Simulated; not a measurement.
## Magnetic state of CeNiAsO from several starts: cost of one run

PBE with U = 6 eV on Ce f; plane-wave spin-polarised DFT, collinear, default PAW files, self-consistent single point. The cell holds 16 atoms.

To compare like with like, the orbital state of the lowest run so far is carried over.

This order needs a doubled cell of 16 atoms.

Input file input.yaml:

```yaml
crystal:
  lattice:
    - [4.014537, 0.0, 0.0]
    - [0.0, 4.014537, 0.0]
    - [0.0, 0.0, 15.81446]
  atoms:
    - { symbol: Ce, position: [0.0, 0.5, 0.4226305], spin: 1.0 }
    - { symbol: Ce, position: [0.0, 0.5, 0.9226305], spin: -1.0 }
    - { symbol: Ce, position: [0.5, 0.0, 0.0773695], spin: 1.0 }
[... 7 atom lines left out ...]
    - { symbol: As, position: [0.5, 0.0, 0.324316] }
    - { symbol: As, position: [0.5, 0.0, 0.824316] }
    - { symbol: O, position: [0.0, 0.0, 0.0] }
    - { symbol: O, position: [0.0, 0.0, 0.5] }
    - { symbol: O, position: [0.5, 0.5, 0.0] }
    - { symbol: O, position: [0.5, 0.5, 0.5] }
magnetization:
  spin_polarized: true
kpoints:
  mp_grid: { grid: [10, 10, 3] }
hamiltonian:
  xc: pbe
  hubbard:
    occupation_matrices:
      a0_more:
        matrix:
          - [0.0093, 0.0, 0.0, -0.0004, 0.0, 0.0, 0.0]
          - [0.0, 0.0082, 0.0, 0.0, 0.0, -0.0003, 0.0]
          - [0.0, 0.0, 0.6355, 0.0, 0.0, 0.0, -0.4696]
          - [-0.0004, 0.0, 0.0, 0.021, 0.0, 0.0, 0.0]
          - [0.0, 0.0, 0.0, 0.0, 0.0107, 0.0, 0.0]
          - [0.0, -0.0003, 0.0, 0.0, 0.0, 0.0109, 0.0]
          - [0.0, 0.0, -0.4696, 0.0, 0.0, 0.0, 0.3641]
      a0_less:
        matrix:
          - [0.0087, 0.0, 0.0, 0.0, 0.0, 0.0, 0.0]
          - [0.0, 0.0074, 0.0, 0.0, 0.0, -0.0007, 0.0]
          - [0.0, 0.0, 0.007, 0.0, 0.0, 0.0, 0.001]
          - [0.0, 0.0, 0.0, 0.0191, 0.0, 0.0, 0.0]
          - [0.0, 0.0, 0.0, 0.0, 0.0101, 0.0, 0.0]
          - [0.0, -0.0007, 0.0, 0.0, 0.0, 0.0103, 0.0]
          - [0.0, 0.0, 0.001, 0.0, 0.0, 0.0, 0.0098]
      a1_more:
        matrix:
          - [0.0093, 0.0, 0.0, 0.0004, 0.0, 0.0, 0.0]
          - [0.0, 0.6355, 0.0, 0.0, 0.0, 0.4696, 0.0]
          - [0.0, 0.0, 0.0082, 0.0, 0.0, 0.0, 0.0003]
          - [0.0004, 0.0, 0.0, 0.021, 0.0, 0.0, 0.0]
          - [0.0, 0.0, 0.0, 0.0, 0.0107, 0.0, 0.0]
          - [0.0, 0.4696, 0.0, 0.0, 0.0, 0.3641, 0.0]
          - [0.0, 0.0, 0.0003, 0.0, 0.0, 0.0, 0.0109]
      a1_less:
        matrix:
          - [0.0087, 0.0, 0.0, 0.0, 0.0, 0.0, 0.0]
          - [0.0, 0.007, 0.0, 0.0, 0.0, -0.001, 0.0]
          - [0.0, 0.0, 0.0074, 0.0, 0.0, 0.0, 0.0007]
          - [0.0, 0.0, 0.0, 0.0191, 0.0, 0.0, 0.0]
          - [0.0, 0.0, 0.0, 0.0, 0.0101, 0.0, 0.0]
          - [0.0, -0.001, 0.0, 0.0, 0.0, 0.0098, 0.0]
          - [0.0, 0.0, 0.0007, 0.0, 0.0, 0.0, 0.0103]
    sites:
      - { site: 0, l: f, u_eff: 6.0, starting_ns: [{ spin: up, occupation_matrix: a0_more }, { spin: down, occupation_matrix: a0_less }] }
      - { site: 1, l: f, u_eff: 6.0, starting_ns: [{ spin: up, occupation_matrix: a0_less }, { spin: down, occupation_matrix: a0_more }] }
      - { site: 2, l: f, u_eff: 6.0, starting_ns: [{ spin: up, occupation_matrix: a1_more }, { spin: down, occupation_matrix: a1_less }] }
      - { site: 3, l: f, u_eff: 6.0, starting_ns: [{ spin: up, occupation_matrix: a1_less }, { spin: down, occupation_matrix: a1_more }] }
scf:
  occupations: { method: fermi_dirac, width: 0.15 }
  lower_state_search: "off"
checkpoint:
  write: ground.run
  compress: false
  write_wavefunctions: false
  write_every: 100000
```

Run with:

```
$ dft run input.yaml --threads 4 --pin off --max-ram 8192MiB --backend cpu --events-out ev --progress --plain --runs-dir out
```

The cutoff in use is 420 eV. For reference, a run of the same kind (8 atoms, 84 k-points, 77 bands, 2,467 plane waves and two spins; 31 SCF cycles) took 3.6 min and 1.9 GiB on the same hardware.

In doubt: a part-filled 4f shell, where there is one, can sit in one of many states, so energies may not be the lowest and differences between runs may mislead.

Q: Estimate wall time and peak memory on 4 threads of Arm Neoverse V2, shared host.

A cutoff of 420 eV is a sphere of radius 10.5 Å⁻¹, so a cell of 255 Å³ holds about V·G³/6π² = 4,981 plane waves. Symmetry cuts the 10×10×3 mesh from 300 to 42 points. The run has 42 k-points, 128 bands, 4,973 plane waves and two spins. Taking the work of a cycle as k-points × spins × bands × plane waves, that is 1.7 times the reference, or 6.1 min at the reference's 31 cycles. The run needed 28 SCF cycles, which makes it about 5.5 min. One copy of the wavefunctions takes 0.8 GiB at 16 bytes a coefficient, against 0.48 GiB in the reference; grids, projectors and work arrays come on top. Measured: about 3.1 min, with a peak of 2.6 GiB. The run was quicker than this simple count says.

[Logs and program files are shortened in this print: banners, set-up blocks, solver, clock and traceback lines can be left out without a mark of their own.]

[Logs are printed without paths, hosts, clocks, repeated set-up lines and the standing remarks that a program may print on its own settings, such as how far it seeks lower states.]

[Hosts, paths, dates, database ids (printed as entryN), source tags and the programs' standing remarks are cut or masked in the printed files.]

[Where a cell is said to come from a database of computed structures, the database is the Materials Project.]
